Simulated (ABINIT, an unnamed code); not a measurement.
# Quasiparticle gap of CsBH4 (F-43m) in ABINIT, part 2 of 3

Aim: the G0W0 gap of CsBH4 (F-43m) on LDA, step by step.

ABINIT 10.8.3.22 (patched build); LDA and many-body steps on it, plane waves. Known limits of the many-body steps: not at the basis limit; no spin-orbit coupling; coarse k mesh.

So far. Step 2 (Ground state): The gap is direct, at (0.500, 0.500, 0.000).

### Step 3. Bands along the symmetry lines

Level of this step: DFT, LDA, plane waves, norm-conserving pseudopotentials (ABINIT).

The cheap functional maps the bands first; the places of the edges decide which points the dearer methods must see.

File run.abi:

```
acell 3*1.0 Angstrom
rprim 
  0.000000000000 3.665985860000 3.665985860000
  3.665985860000 0.000000000000 3.665985860000
  3.665985860000 3.665985860000 0.000000000000
ntypat 3
znucl 55 5 1
natom 6
typat 1 2 3 3 3 3
xred 
  0.000000000000 0.000000000000 0.000000000000
  0.500000000000 0.500000000000 0.500000000000
  0.596621622500 0.596621622500 0.596621622500
  0.210135132500 0.596621622500 0.596621622500
  0.596621622500 0.596621622500 0.210135132500
  0.596621622500 0.210135132500 0.596621622500
pp_dirpath "pseudos"
pseudos "Cs.upf, B.upf, H.upf"
ecut 34
iscf -2
irdden 1
kptopt 0
nkpt 50
kpt 
  0.00000000 0.00000000 0.00000000
  -0.06250000 -0.06250000 0.00000000
  -0.12500000 -0.12500000 0.00000000
  -0.18750000 -0.18750000 0.00000000
  -0.25000000 -0.25000000 0.00000000
  -0.31250000 -0.31250000 0.00000000
  -0.37500000 -0.37500000 0.00000000
  -0.43750000 -0.43750000 0.00000000
  -0.50000000 -0.50000000 0.00000000
  -0.48437500 -0.48437500 0.03125000
  -0.46875000 -0.46875000 0.06250000
  -0.45312500 -0.45312500 0.09375000
  -0.43750000 -0.43750000 0.12500000
  -0.42187500 -0.42187500 0.15625000
  -0.40625000 -0.40625000 0.18750000
  -0.39062500 -0.39062500 0.21875000
  -0.37500000 -0.37500000 0.25000000
  -0.37500000 0.00000000 0.37500000
  -0.32812500 0.00000000 0.32812500
  -0.28125000 0.00000000 0.28125000
  -0.23437500 0.00000000 0.23437500
  -0.18750000 0.00000000 0.18750000
  -0.14062500 0.00000000 0.14062500
  -0.09375000 0.00000000 0.09375000
  -0.04687500 0.00000000 0.04687500
  0.00000000 0.00000000 0.00000000
  0.00000000 0.00000000 0.06250000
  0.00000000 0.00000000 0.12500000
  0.00000000 0.00000000 0.18750000
  0.00000000 0.00000000 0.25000000
  0.00000000 0.00000000 0.31250000
  0.00000000 0.00000000 0.37500000
  0.00000000 0.00000000 0.43750000
  -0.00000000 0.00000000 0.50000000
  -0.06250000 -0.03125000 0.46875000
  -0.12500000 -0.06250000 0.43750000
  -0.18750000 -0.09375000 0.40625000
  -0.25000000 -0.12500000 0.37500000
  -0.31250000 -0.15625000 0.34375000
  -0.37500000 -0.18750000 0.31250000
  -0.43750000 -0.21875000 0.28125000
  -0.50000000 -0.25000000 0.25000000
  -0.50000000 -0.28125000 0.21875000
  -0.50000000 -0.31250000 0.18750000
  -0.50000000 -0.34375000 0.15625000
  -0.50000000 -0.37500000 0.12500000
  -0.50000000 -0.40625000 0.09375000
  -0.50000000 -0.43750000 0.06250000
  -0.50000000 -0.46875000 0.03125000
  -0.50000000 -0.50000000 0.00000000
istwfk *1
nband 15
nbdbuf 2
tolwfr 1e-08
nstep 40
prtwf 0
prtvol 0
indata_prefix "in"
outdata_prefix "out"
tmpdata_prefix "tmp"
```

On the command line:

```sh
> abinit run.abi > log
```

Numbers of over 12 decimals in the logs are rounded to 6 here.

What it wrote:

```text
.Version 10.8.3.22 of ABINIT. v10.8.2 released Aug 2026.

 Symmetries : space group F-4 3 m (#216); Bravais cF (face-center cubic)
[... echo of the input left out ...]
== DATASET  1 ==================================================================
-   mpi_nproc: 1, omp_nthreads: -1 (-1 if OMP is not activated)

--- !DatasetInfo
iteration_state: {dtset: 1, }
dimensions: {natom: 6, nkpt: 50, mband: 15, nsppol: 1, nspinor: 1, nspden: 1, mpw: 6346, }
cutoff_energies: {ecut:  34.0, pawecutdg:  -1.0, }
electrons: {nelect:   1.60000000E+01, charge:   0.00000000E+00, occopt:   1.00000000E+00, tsmear:   1.00000000E-02, }

 Real(R)+Recip(G) space primitive vectors, cartesian coordinates (Bohr,Bohr^-1):
 R(1)=  0.0000000  6.9277093  6.9277093  G(1)= -0.0721739  0.0721739  0.0721739
 R(2)=  6.9277093  0.0000000  6.9277093  G(2)=  0.0721739 -0.0721739  0.0721739
 R(3)=  6.9277093  6.9277093  0.0000000  G(3)=  0.0721739  0.0721739 -0.0721739
 Unit cell volume ucvol=  6.6496526E+02 bohr^3
 Angles (23,13,12)=  6.00000000E+01  6.00000000E+01  6.00000000E+01 degrees

 getcut: wavevector=  0.0000  0.0000  0.0000  ngfft=  54  54  54
         ecut(hartree)=     34.000   => boxcut(ratio)=   2.10055

--- Pseudopotential description ------------------------------------------------
- Cs Generated using ONCVPSP code by D. R. Hamann
- 55.00000   9.00000  201201                  znucl, zion, pspdat
12 -1012 3 -1 2328                            pspcod,pspxc,lmax,lloc,mmax
     nproj     2     2     2     2
  pspatm : epsatm=   21.68725381
         --- l  ekb(1:nproj) -->
             0    6.247599    0.778427
             1    6.343167    0.797067
             2    3.778962    0.917083
[...]
pspatm: atomic psp has been read  and splines computed

- B Generated using ONCVPSP code by D. R. Hamann
-  5.00000   3.00000  180309                  znucl, zion, pspdat
12 -1012 1 -1 1498                            pspcod,pspxc,lmax,lloc,mmax
     nproj     2     2     0     0
  pspatm : epsatm=    3.19369156
         --- l  ekb(1:nproj) -->
[...]
pspatm: atomic psp has been read  and splines computed

- H Generated using ONCVPSP code by D. R. Hamann
-  1.00000   1.00000  180309                  znucl, zion, pspdat
12 -1012 1 -1 1180                            pspcod,pspxc,lmax,lloc,mmax
     nproj     2     1     0     0
  pspatm : epsatm=    0.35439867
         --- l  ekb(1:nproj) -->
[...]
1   -0.275071
 pspatm: atomic psp has been read  and splines computed

--------------------------------------------------------------------------------

================================================================================
 prteigrs : about to open file out_EIG
 Non-SCF case, kpt    1 (  0.00000  0.00000  0.00000), residuals and eigenvalues=
  6.47E-09  8.44E-09  5.39E-09  6.06E-09  7.66E-09  5.56E-09  5.71E-09  9.30E-09
[...]
-7.5466E-01 -2.7975E-01 -2.7154E-01 -2.7154E-01 -2.6178E-01 -8.1128E-02
 -7.0417E-02 -7.0417E-02  1.2425E-01  2.1978E-01  2.5648E-01  2.6028E-01
[...]
--- !ResultsGS
iteration_state: {dtset: 1, }
comment   : Summary of ground state results
lattice_vectors:
- [  0.0000000,   6.9277093,   6.9277093, ]
- [  6.9277093,   0.0000000,   6.9277093, ]
- [  6.9277093,   6.9277093,   0.0000000, ]
lattice_lengths: [   9.79726,    9.79726,    9.79726, ]
lattice_angles: [ 60.000,  60.000,  60.000, ] # degrees, (23, 13, 12)
lattice_volume:   6.6496526E+02
convergence: {deltae:  0.000E+00, res2:  0.000E+00, residm:  9.969E-09, diffor:  0.000E+00, }
etotal    :  -2.87744645E+01
entropy   :   0.00000000E+00
fermie    :  -7.04169207E-02
cartesian_stress_tensor: null
pressure_GPa: null
xred      :
- [  0.0000E+00,   0.0000E+00,   0.0000E+00, Cs]
- [  5.0000E-01,   5.0000E-01,   5.0000E-01,  B]
- [  5.9662E-01,   5.9662E-01,   5.9662E-01,  H]
- [  2.1014E-01,   5.9662E-01,   5.9662E-01,  H]
- [  5.9662E-01,   5.9662E-01,   2.1014E-01,  H]
- [  5.9662E-01,   2.1014E-01,   5.9662E-01,  H]
cartesian_forces: null
force_length_stats: {min: null, max: null, mean: null, }

 Integrated electronic density in atomic spheres:
 ------------------------------------------------
 Atom  Sphere_radius  Integrated_density
[...]
================================================================================

 ----iterations are completed or convergence reached----

 Mean square residual over all n,k,spin=   71.509E-10; max=  99.688E-10
 reduced coordinates (array xred) for    6 atoms
[...]
0.596621622500      0.596621622500      0.210135132500
       0.596621622500      0.210135132500      0.596621622500

 cartesian coordinates (angstrom) at end:
    1      0.000000     0.000000     0.000000
    2      3.665986     3.665986     3.665986
    3      4.374413     4.374413     4.374413
    4      4.374413     2.957559     2.957559
    5      2.957559     2.957559     4.374413
    6      2.957559     4.374413     2.957559
 length scales=  1.889726125908  1.889726125908  1.889726125908 bohr
              =  1.000000000000  1.000000000000  1.000000000000 angstroms
 prteigrs : about to open file out_EIG
 Eigenvalues (hartree) for nkpt=  50  k points:
 kpt#   1, nband= 15, wtk=  1.00000, kpt=  0.0000  0.0000  0.0000 (reduced coord)
[...]
kpt#   2, nband= 15, wtk=  1.00000, kpt= -0.0625 -0.0625  0.0000 (reduced coord)
[...]
kpt#   3, nband= 15, wtk=  1.00000, kpt= -0.1250 -0.1250  0.0000 (reduced coord)
[...]
kpt#  49, nband= 15, wtk=  1.00000, kpt= -0.5000 -0.4687  0.0313 (reduced coord)
  -0.75466   -0.27968   -0.27288   -0.27162   -0.26024   -0.08118   -0.07091   -0.07042
   0.12506    0.22063    0.25317    0.26089    0.28243    0.29464    0.29653
 kpt#  50, nband= 15, wtk=  1.00000, kpt= -0.5000 -0.5000  0.0000 (reduced coord)
  -0.75466   -0.27975   -0.27154   -0.27154   -0.26178   -0.08113   -0.07042   -0.07042
   0.12425    0.21978    0.25648    0.26028    0.28323    0.29450    0.29450

== END DATASET(S) ==============================================================
================================================================================

 -outvars: echo values of variables after computation  --------
            nband          15
             nkpt          50
          spgroup         216
 [... the other variables as echoed above ...]

 Calculation completed.
```

This step gave:

```yaml
gap: 5.297 eV
k_of_the_valence_top: -0.5, -0.4375, 0.0625
k_of_the_conduction_bottom: -0.5, -0.5, 0
least_direct_gap: 5.297 eV
```

The gap is 5.297 eV, as in the run before at this level.

Electronic bands along the path, in eV, zero at the top of the highest filled band; v1 is the highest filled band, c1 the lowest empty one:

```
    point     v4     v3     v2     v1    c1    c2    c3    c4
        Γ  -5.33  -0.03  -0.03  -0.03  5.68  6.69  6.69  6.69
  halfway  -4.72  -0.51  -0.03  -0.03  5.72  6.61  8.01  8.01
        X  -5.21  -0.29   0.00   0.00  5.30  7.90  8.90  9.00
  halfway  -5.00  -0.31  -0.06  -0.04  5.47  8.06  8.43  9.12
        U  -4.72  -0.41  -0.13  -0.13  5.96  7.65  8.62  8.95
jump to K  -4.72  -0.41  -0.13  -0.13  5.96  7.65  8.62  8.95
  halfway  -4.53  -0.56  -0.24  -0.06  6.37  6.82  7.23  8.11
        Γ  -5.33  -0.03  -0.03  -0.03  5.68  6.69  6.69  6.69
  halfway  -4.61  -0.44  -0.16  -0.16  6.38  6.71  7.25  7.25
        L  -4.24  -0.82  -0.28  -0.28  6.93  7.32  8.57  8.57
  halfway  -4.46  -0.62  -0.25  -0.16  6.68  7.02  8.64  8.78
        W  -4.67  -0.35  -0.33   0.00  6.43  6.80  8.68  8.87
  halfway  -4.88  -0.31  -0.18   0.00  5.64  7.96  8.21  9.25
        X  -5.21  -0.29   0.00   0.00  5.30  7.90  8.90  9.00
```

### Step 4. Empty states on the mesh, 2×2×2 mesh, 60 bands

The sums over transitions need many empty states on a uniform mesh; this step solves for them.

File run.abi:

```
acell 3*1.0 Angstrom
rprim 
  0.000000000000 3.665985860000 3.665985860000
  3.665985860000 0.000000000000 3.665985860000
  3.665985860000 3.665985860000 0.000000000000
ntypat 3
znucl 55 5 1
natom 6
typat 1 2 3 3 3 3
xred 
  0.000000000000 0.000000000000 0.000000000000
  0.500000000000 0.500000000000 0.500000000000
  0.596621622500 0.596621622500 0.596621622500
  0.210135132500 0.596621622500 0.596621622500
  0.596621622500 0.596621622500 0.210135132500
  0.596621622500 0.210135132500 0.596621622500
pp_dirpath "pseudos"
pseudos "Cs.upf, B.upf, H.upf"
ecut 34
ngkpt 2 2 2
nshiftk 1
shiftk 0 0 0
kptopt 1
chksymbreak 0
iscf -2
irdden 1
istwfk *1
nband 60
nbdbuf 4
tolwfr 1e-09
nstep 60
prtvol 0
indata_prefix "in"
outdata_prefix "out"
tmpdata_prefix "tmp"
```

On the command line:

```sh
> abinit run.abi > log
```

What it wrote:

```text
.Version 10.8.3.22 of ABINIT. v10.8.2 released Aug 2026.

 Symmetries : space group F-4 3 m (#216); Bravais cF (face-center cubic)
[... echo of the input left out ...]
== DATASET  1 ==================================================================
-   mpi_nproc: 1, omp_nthreads: -1 (-1 if OMP is not activated)

--- !DatasetInfo
iteration_state: {dtset: 1, }
dimensions: {natom: 6, nkpt: 3, mband: 60, nsppol: 1, nspinor: 1, nspden: 1, mpw: 6346, }
cutoff_energies: {ecut:  34.0, pawecutdg:  -1.0, }
electrons: {nelect:   1.60000000E+01, charge:   0.00000000E+00, occopt:   1.00000000E+00, tsmear:   1.00000000E-02, }

 Real(R)+Recip(G) space primitive vectors, cartesian coordinates (Bohr,Bohr^-1):
 R(1)=  0.0000000  6.9277093  6.9277093  G(1)= -0.0721739  0.0721739  0.0721739
 R(2)=  6.9277093  0.0000000  6.9277093  G(2)=  0.0721739 -0.0721739  0.0721739
 R(3)=  6.9277093  6.9277093  0.0000000  G(3)=  0.0721739  0.0721739 -0.0721739
 Unit cell volume ucvol=  6.6496526E+02 bohr^3
 Angles (23,13,12)=  6.00000000E+01  6.00000000E+01  6.00000000E+01 degrees

 getcut: wavevector=  0.0000  0.0000  0.0000  ngfft=  54  54  54
         ecut(hartree)=     34.000   => boxcut(ratio)=   2.10055

--- Pseudopotential description ------------------------------------------------
- Cs Generated using ONCVPSP code by D. R. Hamann
- 55.00000   9.00000  201201                  znucl, zion, pspdat
12 -1012 3 -1 2328                            pspcod,pspxc,lmax,lloc,mmax
     nproj     2     2     2     2
  pspatm : epsatm=   21.68725381
         --- l  ekb(1:nproj) -->
             0    6.247599    0.778427
             1    6.343167    0.797067
             2    3.778962    0.917083
[...]
pspatm: atomic psp has been read  and splines computed

- B Generated using ONCVPSP code by D. R. Hamann
-  5.00000   3.00000  180309                  znucl, zion, pspdat
12 -1012 1 -1 1498                            pspcod,pspxc,lmax,lloc,mmax
     nproj     2     2     0     0
  pspatm : epsatm=    3.19369156
         --- l  ekb(1:nproj) -->
[...]
pspatm: atomic psp has been read  and splines computed

- H Generated using ONCVPSP code by D. R. Hamann
-  1.00000   1.00000  180309                  znucl, zion, pspdat
12 -1012 1 -1 1180                            pspcod,pspxc,lmax,lloc,mmax
     nproj     2     1     0     0
  pspatm : epsatm=    0.35439867
         --- l  ekb(1:nproj) -->
[...]
1   -0.275071
 pspatm: atomic psp has been read  and splines computed

--------------------------------------------------------------------------------

================================================================================
 prteigrs : about to open file out_EIG
 Non-SCF case, kpt    1 (  0.00000  0.00000  0.00000), residuals and eigenvalues=
  5.47E-10  5.77E-10  1.66E-10  5.85E-10  8.95E-10  9.41E-11  3.93E-10  8.47E-10
  9.75E-10  2.54E-10  3.87E-10  6.95E-10  5.61E-10  6.97E-10  7.84E-10  1.84E-10
  3.64E-10  7.05E-10  2.08E-10  3.50E-10  7.84E-10  4.19E-10  5.66E-10  8.37E-10
[...]
2.93E-10  4.15E-10  8.69E-10  6.55E-10
 -7.5550E-01 -2.6885E-01 -2.6641E-01 -2.6641E-01 -2.6641E-01 -7.1384E-02
 -7.1384E-02 -7.1384E-02  1.3815E-01  1.7559E-01  1.7559E-01  1.7559E-01
  2.2152E-01  2.2152E-01  2.7265E-01  4.3854E-01  4.3854E-01  4.3854E-01
[...]
1.0119E+00  1.0119E+00  1.0377E+00  1.0377E+00  1.0377E+00  1.0527E+00
  1.0527E+00  1.0527E+00  1.0534E+00  1.0534E+00  1.0534E+00  1.0801E+00
 prteigrs : prtvol=0 or 1, do not print more k-points.

--- !ResultsGS
iteration_state: {dtset: 1, }
comment   : Summary of ground state results
lattice_vectors:
- [  0.0000000,   6.9277093,   6.9277093, ]
- [  6.9277093,   0.0000000,   6.9277093, ]
- [  6.9277093,   6.9277093,   0.0000000, ]
lattice_lengths: [   9.79726,    9.79726,    9.79726, ]
lattice_angles: [ 60.000,  60.000,  60.000, ] # degrees, (23, 13, 12)
lattice_volume:   6.6496526E+02
convergence: {deltae:  0.000E+00, res2:  0.000E+00, residm:  9.871E-10, diffor:  0.000E+00, }
etotal    :  -2.87744645E+01
entropy   :   0.00000000E+00
fermie    :  -7.04169207E-02
cartesian_stress_tensor: null
pressure_GPa: null
xred      :
- [  0.0000E+00,   0.0000E+00,   0.0000E+00, Cs]
- [  5.0000E-01,   5.0000E-01,   5.0000E-01,  B]
- [  5.9662E-01,   5.9662E-01,   5.9662E-01,  H]
- [  2.1014E-01,   5.9662E-01,   5.9662E-01,  H]
- [  5.9662E-01,   5.9662E-01,   2.1014E-01,  H]
- [  5.9662E-01,   2.1014E-01,   5.9662E-01,  H]
cartesian_forces: null
force_length_stats: {min: null, max: null, mean: null, }

 Integrated electronic density in atomic spheres:
 ------------------------------------------------
 Atom  Sphere_radius  Integrated_density
[...]
================================================================================

 ----iterations are completed or convergence reached----

 Mean square residual over all n,k,spin=   53.211E-11; max=  98.706E-11
 reduced coordinates (array xred) for    6 atoms
[...]
0.596621622500      0.596621622500      0.210135132500
       0.596621622500      0.210135132500      0.596621622500

 cartesian coordinates (angstrom) at end:
    1      0.000000     0.000000     0.000000
    2      3.665986     3.665986     3.665986
[...]
6      2.957559     4.374413     2.957559
 length scales=  1.889726125908  1.889726125908  1.889726125908 bohr
              =  1.000000000000  1.000000000000  1.000000000000 angstroms
 prteigrs : about to open file out_EIG
 Eigenvalues (hartree) for nkpt=   3  k points:
 kpt#   1, nband= 60, wtk=  0.12500, kpt=  0.0000  0.0000  0.0000 (reduced coord)
[...]
0.78476    0.78476    0.78476    0.94599    1.00497    1.00497    1.00497    1.01192
   1.01192    1.01192    1.03773    1.03773    1.03773    1.05275    1.05275    1.05275
   1.05336    1.05336    1.05336    1.08011
 prteigrs : prtvol=0 or 1, do not print more k-points.

== END DATASET(S) ==============================================================
================================================================================

 -outvars: echo values of variables after computation  --------
            nband          60
             nkpt           3
          spgroup         216
 [... the other variables as echoed above ...]

 Calculation completed.
```

Numbers from this step:

```yaml
gap: 5.297 eV
k_of_the_valence_top: 0.5, 0.5, 0
k_of_the_conduction_bottom: 0.5, 0.5, 0
least_direct_gap: 5.297 eV
k_points_computed: 3
lowest_point_of_the_top_converged_band_above_the_valence_top: 30.56 eV
```

On this mesh the gap is 5.297 eV.

### Step 5. Screening, 2×2×2 mesh, 56 bands, screening to 98 eV

The RPA dielectric matrix is built and inverted for each q.

This step: RPA screening on LDA, plane waves, norm-conserving pseudopotentials.

Changes to run.abi since step 4:

```diff
@@ -24,10 +24,11 @@
 chksymbreak 0
-iscf -2
-irdden 1
 istwfk *1
-nband 60
-nbdbuf 4
-tolwfr 1e-09
-nstep 60
-prtvol 0
+occopt 1
+irdwfk 1
+optdriver 3
+nband 56
+ecuteps 3.6
+inclvkb 2
+awtr 1
+symchi 1
 indata_prefix "in"
```

On the command line:

```sh
> abinit run.abi > log
```

What it wrote:

```text
.Version 10.8.3.22 of ABINIT. v10.8.2 released Aug 2026.

 Symmetries : space group F-4 3 m (#216); Bravais cF (face-center cubic)
[... echo of the input left out ...]
== DATASET  1 ==================================================================
-   mpi_nproc: 1, omp_nthreads: -1 (-1 if OMP is not activated)

--- !DatasetInfo
iteration_state: {dtset: 1, }
dimensions: {natom: 6, nkpt: 3, mband: 56, nsppol: 1, nspinor: 1, nspden: 1, mpw: 6346, }
cutoff_energies: {ecut:  34.0, pawecutdg:  -1.0, }
electrons: {nelect:   1.60000000E+01, charge:   0.00000000E+00, occopt:   1.00000000E+00, tsmear:   1.00000000E-02, }

 SCREENING: Calculation of the susceptibility and dielectric matrices

 Based on a program developped by R.W. Godby, V. Olevano, G. Onida, and L. Reining.
 Incorporated in ABINIT by V. Olevano, G.-M. Rignanese, and M. Torrent.
.Using double precision arithmetic ; gwpc =  8

[... cell and pseudopotentials left out ...]
--------------------------------------------------------------------------------

 ==== K-mesh for the wavefunctions ====
 Number of points in the irreducible wedge :     3
[... list of points left out ...]
 Together with 24 symmetry operations and time-reversal symmetry
 yields     8 points in the full Brillouin Zone.

 ==== Q-mesh for the screening function ====
 Number of points in the irreducible wedge :     3
[... list of points left out ...]
 Together with 24 symmetry operations and time-reversal symmetry
 yields     8 points in the full Brillouin Zone.

 setmesh: FFT mesh size selected  =    36x   36x   36
          total number of points  =        46656

 vcoul_init : cutoff-mode = AUXILIARY_FUNCTION
 q-points for optical limit:   1
     1)      0.000010    0.000020    0.000030

- screening: taking advantage of time-reversal symmetry
- Maximum band index for partially occupied states nbvw = 8
- Remaining bands to be divided among processors   nbcw = 48
- Number of bands treated by each node ~48

 Number of electrons calculated from density =   16.0000; Expected =   16.0000
 average of density, n =  0.024061
 r_s =    2.1488
 omega_plasma =   14.9629 [eV]

 calculating chi0 at frequencies [eV] :
  1    0.000000E+00    0.000000E+00
  2    0.000000E+00    1.496291E+01

--------------------------------------------------------------------------------
  q-point number  1        q = ( 0.000000, 0.000000, 0.000000) [r.l.u.]
--------------------------------------------------------------------------------
[... chi0 elements left out ...]
 For q-point:  0.000010 0.000020 0.000030
  dielectric constant =   2.3498
  dielectric constant without local fields =   2.7388

  Average fulfillment of the sum rule on Im[epsilon] for q-point    1 :     63.62  [%]
[... wings left out ...]
  q-point number  2        q = ( 0.500000, 0.000000, 0.000000) [r.l.u.]
--------------------------------------------------------------------------------
[... chi0 elements left out ...]
  Average fulfillment of the sum rule on Im[epsilon] for q-point    2 :     75.96  [%]

 [... 1 further q-points ...]
```

This step gave:

| Property | Result |
| --- | --- |
| ε∞ with local fields, on this mesh, along the program's q direction | 2.350 |
| the same without local fields | 2.739 |
| plasma frequency | 14.96 eV |
| plane waves in the screening matrix | 229 |

Local fields lower ε∞ by 14 %. On a Γ-centred mesh this coarse the value itself is usually too large, while a short band sum pulls it down.

(Part 2 of 3 ends here.)

[Paths, hosts, dates, memory and timing lines, banners, echoed tables and standing remarks are left out of the program output.]

[Logs are printed without paths, hosts, clocks, repeated set-up lines and the standing remarks that a program may print on its own settings, such as how far it seeks lower states.]

[Runs of the session that timed out or met a known fault of the program may be left out.]

[Hosts, paths, dates, database ids (printed as entryN), source tags and the programs' standing remarks are cut or masked in the printed files.]

[G0W0 gaps are taken among the corrected bands and points alone; a level outside them can change the order at an edge.]

[Where the unnamed code stands beside ABINIT at settings called matched, ABINIT's density can come from a denser mesh and the files from another edition; pairs whose starting gaps differed by over 0.03 eV were left out, so agreement reads better than it is.]
